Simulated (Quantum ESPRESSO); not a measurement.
**GaP (F-43m): modes at Γ and the response to a field**

Aim: the zone-centre modes of GaP (F-43m).

Method: DFT LDA, scalar-relativistic, plane waves, JTH PAW pseudopotentials, in Quantum ESPRESSO 7.5.

**What experiment says.**

For GaP, zinc blende (literature value (Ref. 21), 300 K), “Temperature dependence of the optical phonon reflection band in GaP” (2021, arxiv:2105.06662) quotes earlier work: Raman mode (TO at Gamma) 367.3 cm⁻¹; infrared mode (TO at Gamma) 366.3 ± 0.3 cm⁻¹.

## 1. The structure

Symmetry: F-43m, No. 216, cubic system. The conventional cell has a = 5.451 Å, b = 5.451 Å, c = 5.451 Å, α = 90.00°, β = 90.00°, γ = 90.00°. Ga has 4 P at 2.36 Å nearest. Nearest to P lie 4 Ga at 2.36 Å. Farther neighbours are not listed.

## 2. A first look

Before anything dear is run, a loose run with smearing shows whether this is a metal and how far the cell is from rest.

Contents of probe.in:

```
&CONTROL
  calculation = 'scf'
  prefix      = 'x'
  outdir      = './tmp'
  pseudo_dir  = './pseudo'
  tprnfor     = .true.
  tstress     = .true.
  verbosity   = 'high'
/
&SYSTEM
  ibrav       = 0
  nat         = 2
  ntyp        = 2
  ecutwfc     = 60.0
  ecutrho     = 480.0
  occupations = 'smearing'
  smearing    = 'gaussian'
  degauss     = 0.01
/
&ELECTRONS
  conv_thr         = 1.0d-07
  mixing_beta      = 0.7
  electron_maxstep = 100
/
ATOMIC_SPECIES
 Ga     69.7230  Ga.upf
 P      30.9738  P.upf
CELL_PARAMETERS angstrom
    -2.725250000    0.000000000    2.725250000
     0.000000000    2.725250000    2.725250000
    -2.725250000    2.725250000    0.000000000
ATOMIC_POSITIONS crystal
 Ga     0.000000000   0.000000000   0.000000000
 P      0.250000000   0.250000000   0.250000000
K_POINTS automatic
 6 6 6 0 0 0
```

The run is started by

```bash
$ OMP_NUM_THREADS=1 mpirun -n 4 pw.x -nk 4 -in probe.in > probe.out
```

The program printed:

```text
[banners, grids, parts of the stress and lines that vanish by symmetry left out]
Program PWSCF v.7.5
     file Ga.upf: wavefunction(s)  0S 4P 0P 3D 0D renormalized
     file P.upf: wavefunction(s)  0S 0P renormalized
[...]
kinetic-energy cutoff     =      60.0000  Ry
     charge density cutoff     =     480.0000  Ry
     scf convergence threshold =      1.0E-07
[...]
Exchange-correlation= SLA PW NOGX NOGC
                           (   1   4   0   0   0   0   0)
[...]
24 Sym. Ops. (no inversion) found
[...]
(     0          1          0      )
                  (     0          0          1      )
[...]
(  0.0000000  1.0000000  0.0000000 )
                  ( -0.0000000 -0.0000000  1.0000000 )
[...]
(     1          0         -1      )
                  (     0          0         -1      )
[...]
(  0.0000000  1.0000000  0.0000000 )
[...]
(    -1          0          1      )
                  (    -1          0          0      )
[...]
( -0.0000000 -0.0000000  1.0000000 )
                  (  0.0000000 -1.0000000 -0.0000000 )
[...]
number of k points=    16  Gaussian smearing, width (Ry)=  0.0100
[...]
End of self-consistent calculation
[...]
the Fermi energy is     8.1610 ev
!    total energy              =    -325.69604125 Ry
[...]
convergence has been achieved in   6 iterations
[...]
atom    1 type  1   force =    -0.00000000    0.00000000    0.00000000
     atom    2 type  2   force =    -0.00000000   -0.00000000    0.00000000
[...]
Total force =     0.000000     Total SCF correction =     0.000000
[...]
total   stress  (Ry/bohr**3)                   (kbar)     P=      -28.41
[...]
XML data file, charge density, pseudopotentials, collected wavefunctions

   JOB DONE.
```

Elapsed: 3.7 s, on 4 MPI ranks of Arm Neoverse V1, shared host.

Read from the output:

```
volume per atom   : 20.24 Å³
pressure          : -2.841 GPa
gap on the k-mesh : 1.491 eV
```

A gap of 1.5 eV opens on this mesh, so the crystal is taken as an insulator; the start stands at -2.8 GPa.

## 3. Relaxing the cell and atoms

The relaxation runs at a cutoff a fifth above that of the response, since stress converges more slowly with the basis than frequencies do. Forces and stress are brought to rest with tight thresholds.

Contents of relax.in:

```
&CONTROL
  calculation   = 'vc-relax'
  prefix        = 'x'
  outdir        = './tmp'
  pseudo_dir    = './pseudo'
  tprnfor       = .true.
  tstress       = .true.
  forc_conv_thr = 2.0d-05
  etot_conv_thr = 1.0d-07
  nstep         = 40
/
&SYSTEM
  ibrav       = 0
  nat         = 2
  ntyp        = 2
  ecutwfc     = 72
  ecutrho     = 576.0
  occupations = 'fixed'
  nbnd        = 11
/
&ELECTRONS
  conv_thr         = 1.0d-11
  mixing_beta      = 0.7
  electron_maxstep = 100
/
&IONS
/
&CELL
  press_conv_thr = 0.2
/
ATOMIC_SPECIES
 Ga     69.7230  Ga.upf
 P      30.9738  P.upf
CELL_PARAMETERS angstrom
    -2.725250000    0.000000000    2.725250000
     0.000000000    2.725250000    2.725250000
    -2.725250000    2.725250000    0.000000000
ATOMIC_POSITIONS crystal
 Ga     0.000000000   0.000000000   0.000000000
 P      0.250000000   0.250000000   0.250000000
K_POINTS automatic
 8 8 8 0 0 0
```

The run is started by

```bash
$ OMP_NUM_THREADS=1 mpirun -n 4 pw.x -nk 4 -in relax.in > relax.out
```

The program printed:

```text
[banners, grids, parts of the stress and lines that vanish by symmetry left out]
[banner, memory and clock lines left out]
Program PWSCF v.7.5

[...]
kinetic-energy cutoff     =      72.0000  Ry
     charge density cutoff     =     576.0000  Ry
     scf convergence threshold =      1.0E-11
[...]
energy convergence thresh.=      1.0E-07
     force convergence thresh. =      2.0E-05
     press convergence thresh. =      2.0E-01
     Exchange-correlation= SLA PW NOGX NOGC
                           (   1   4   0   0   0   0   0)
[...]
24 Sym. Ops. (no inversion) found
[...]
number of k points=    29
[...]
End of self-consistent calculation
[...]
highest occupied, lowest unoccupied level (ev):     7.2851    8.7749
!    total energy              =    -325.69728292 Ry
[...]
convergence has been achieved in  10 iterations
[...]
atom    1 type  1   force =    -0.00000000   -0.00000000   -0.00000000
     atom    2 type  2   force =    -0.00000000    0.00000000   -0.00000000
     Total force =     0.000000     Total SCF correction =     0.000000
[...]
total   stress  (Ry/bohr**3)                   (kbar)     P=      -27.79
[...]
number of bfgs steps    =   0
[...]
CELL_PARAMETERS (angstrom)
[...]
ATOMIC_POSITIONS (crystal)
Ga               0.0000000000       -0.0000000000        0.0000000000
P                0.2500000000        0.2500000000        0.2500000000
[...]
New effective cutoffs (rho, wfc):  581.15   72.66
[...]
End of self-consistent calculation
[...]
highest occupied, lowest unoccupied level (ev):     7.4720    8.9402
!    total energy              =    -325.69786389 Ry
[...]
convergence has been achieved in  19 iterations
[...]
atom    1 type  1   force =     0.00000000    0.00000000    0.00000000
     atom    2 type  2   force =     0.00000000    0.00000000   -0.00000000
     Total force =     0.000000     Total SCF correction =     0.000000
[...]
total   stress  (Ry/bohr**3)                   (kbar)     P=      -16.44
[...]
number of bfgs steps    =   1
[...]
CELL_PARAMETERS (angstrom)
[...]
ATOMIC_POSITIONS (crystal)
Ga               0.0000000000       -0.0000000000        0.0000000000
P                0.2500000000        0.2500000000        0.2500000000
[...]
New effective cutoffs (rho, wfc):  589.04   73.65
[...]
End of self-consistent calculation
[...]
highest occupied, lowest unoccupied level (ev):     7.7431    9.1705
!    total energy              =    -325.69815030 Ry
[...]
convergence has been achieved in  19 iterations
[...]
atom    1 type  1   force =     0.00000000    0.00000000    0.00000000
     atom    2 type  2   force =    -0.00000000    0.00000000    0.00000000
     Total force =     0.000000     Total SCF correction =     0.000000
[...]
total   stress  (Ry/bohr**3)                   (kbar)     P=        1.13
[...]
number of bfgs steps    =   2
[...]
CELL_PARAMETERS (angstrom)
[...]
ATOMIC_POSITIONS (crystal)
[...]
New effective cutoffs (rho, wfc):  588.54   73.59
[...]
End of self-consistent calculation
[...]
highest occupied, lowest unoccupied level (ev):     7.7257    9.1558
!    total energy              =    -325.69815155 Ry
[...]
convergence has been achieved in  18 iterations
[...]
atom    1 type  1   force =     0.00000000   -0.00000000    0.00000000
     atom    2 type  2   force =    -0.00000000    0.00000000   -0.00000000
     Total force =     0.000000     Total SCF correction =     0.000000
[...]
total   stress  (Ry/bohr**3)                   (kbar)     P=       -0.04
[...]
number of bfgs steps    =   3
[...]
small trust_radius: resetting bfgs history
[...]
CELL_PARAMETERS (angstrom)
[...]
ATOMIC_POSITIONS (crystal)
[...]
New effective cutoffs (rho, wfc):  588.55   73.59
[...]
End of self-consistent calculation
[...]
highest occupied, lowest unoccupied level (ev):     7.7260    9.1560
!    total energy              =    -325.69815155 Ry
[...]
convergence has been achieved in   9 iterations
[...]
atom    1 type  1   force =    -0.00000000   -0.00000000    0.00000000
     atom    2 type  2   force =    -0.00000000    0.00000000   -0.00000000
     Total force =     0.000000     Total SCF correction =     0.000000
[...]
total   stress  (Ry/bohr**3)                   (kbar)     P=       -0.02
[...]
bfgs converged in   5 scf cycles and   4 bfgs steps
[...]
End of BFGS Geometry Optimization
     Final enthalpy           =    -325.6981515529 Ry
     File ./tmp/x.bfgs deleted, as requested
[...]
CELL_PARAMETERS (angstrom)
[...]
ATOMIC_POSITIONS (crystal)
Ga               0.0000000000       -0.0000000000       -0.0000000000
P                0.2500000000        0.2500000000        0.2500000000
[...]
Final scf calculation at the relaxed structure.
[...]
kinetic-energy cutoff     =      72.0000  Ry
     charge density cutoff     =     576.0000  Ry
     scf convergence threshold =      1.0E-13
[...]
press convergence thresh. =      2.0E-01
     Exchange-correlation= SLA PW NOGX NOGC
                           (   1   4   0   0   0   0   0)
[...]
24 Sym. Ops. (no inversion) found
[...]
number of k points=    29
[...]
c_bands:  1 eigenvalues not converged
[...]
End of self-consistent calculation
[...]
highest occupied, lowest unoccupied level (ev):     7.7260    9.1560
!    total energy              =    -325.69812513 Ry
[...]
convergence has been achieved in  12 iterations
[...]
atom    1 type  1   force =    -0.00000000   -0.00000000    0.00000000
     atom    2 type  2   force =    -0.00000000    0.00000000   -0.00000000
     Total force =     0.000000     Total SCF correction =     0.000000
[...]
total   stress  (Ry/bohr**3)                   (kbar)     P=       -0.02
[...]
XML data file, charge density, pseudopotentials, collected wavefunctions
```

Elapsed: 51 s, on 4 MPI ranks; 3.4 min of CPU time.

Step by step:

```csv
step,energy less that of the first step (eV),largest force (eV/Å),pressure (GPa),volume (Å³)
1,0.0000,0.0000,-2.78,40.48
2,-0.0079,0.0000,-1.64,39.91
3,-0.0118,0.0000,0.11,39.11
4,-0.0118,0.0000,0.00,39.16
5,-0.0118,0.0000,0.00,39.16
6,-0.0115,0.0000,0.00,39.16
```

```csv
"conventional cell, symmetrised",before,after,change
a (Å),5.451,5.391,-1.1 %
b (Å),5.451,5.391,-1.1 %
c (Å),5.451,5.391,-1.1 %
volume (Å³/atom),20.24,19.58,-3.3 %
```

Final coordinates:

```
Ga P
1.0
    -2.69529    0.00000    2.69529
     0.00000    2.69529    2.69529
    -2.69529    2.69529    0.00000
Ga P
1 1
Direct
  0.00000 0.00000 0.00000
  0.25000 0.25000 0.25000
```

The last row of the table of steps is pw.x's closing run on a basis chosen anew for the final cell, so its energy can jump.

Numbers from this step:

| Property | Result |
| --- | --- |
| volume per atom | 19.58 Å³ |
| pressure | -0.002 GPa |
| gap on the k-mesh | 1.430 eV |

The volume changes by -3.3 % from the cell with which this run began.

## 4. Self-consistent run for the response

Perturbation theory inherits every error of the wavefunctions, so the threshold is set near the limit of the arithmetic. With a gap, occupations are fixed, which also allows the response to an electric field.

Contents of scf.in:

```
&CONTROL
  calculation = 'scf'
  prefix      = 'x'
  outdir      = './tmp'
  pseudo_dir  = './pseudo'
  tprnfor     = .true.
  tstress     = .true.
/
&SYSTEM
  ibrav       = 0
  nat         = 2
  ntyp        = 2
  ecutwfc     = 60.0
  ecutrho     = 480.0
  occupations = 'fixed'
  nbnd        = 11
/
&ELECTRONS
  conv_thr         = 1.0d-12
  mixing_beta      = 0.7
  electron_maxstep = 100
/
ATOMIC_SPECIES
 Ga     69.7230  Ga.upf
 P      30.9738  P.upf
CELL_PARAMETERS angstrom
    -2.695291197    0.000000000    2.695291197
     0.000000000    2.695291197    2.695291197
    -2.695291197    2.695291197    0.000000000
ATOMIC_POSITIONS crystal
 Ga     0.000000000   0.000000000   0.000000000
 P      0.250000000   0.250000000   0.250000000
K_POINTS automatic
 8 8 8 0 0 0
```

The run is started by

```bash
$ OMP_NUM_THREADS=1 mpirun -n 4 pw.x -nk 4 -in scf.in > scf.out
```

The program printed:

```text
[banners, grids, parts of the stress and lines that vanish by symmetry left out]
[banner, memory and clock lines left out]
Program PWSCF v.7.5

[...]
kinetic-energy cutoff     =      60.0000  Ry
     charge density cutoff     =     480.0000  Ry
     scf convergence threshold =      1.0E-12
[...]
Exchange-correlation= SLA PW NOGX NOGC
                           (   1   4   0   0   0   0   0)
[...]
24 Sym. Ops. (no inversion) found
[...]
number of k points=    29
[...]
End of self-consistent calculation
[...]
highest occupied, lowest unoccupied level (ev):     7.7260    9.1561
!    total energy              =    -325.69801986 Ry
[...]
convergence has been achieved in  11 iterations
[...]
atom    1 type  1   force =     0.00000000    0.00000000   -0.00000000
     atom    2 type  2   force =     0.00000000    0.00000000   -0.00000000
     Total force =     0.000000     Total SCF correction =     0.000000
[...]
total   stress  (Ry/bohr**3)                   (kbar)     P=        0.32
[...]
XML data file, charge density, pseudopotentials, collected wavefunctions
```

The job ended after 6.7 s (4 MPI ranks).

This step gave:

| Item | Value |
| --- | --- |
| pressure | 0.032 GPa |

The cell stands at 0.032 GPa, close enough for phonons.

[end of part 1 of 2]

[Host names and launcher messages were left out of these logs when they were recorded.]

[Logs are printed without paths, hosts, clocks, repeated set-up lines and the standing remarks that a program may print on its own settings, such as how far it seeks lower states.]

[Hosts, paths, dates, database ids (printed as entryN), source tags and the programs' standing remarks are cut or masked in the printed files.]
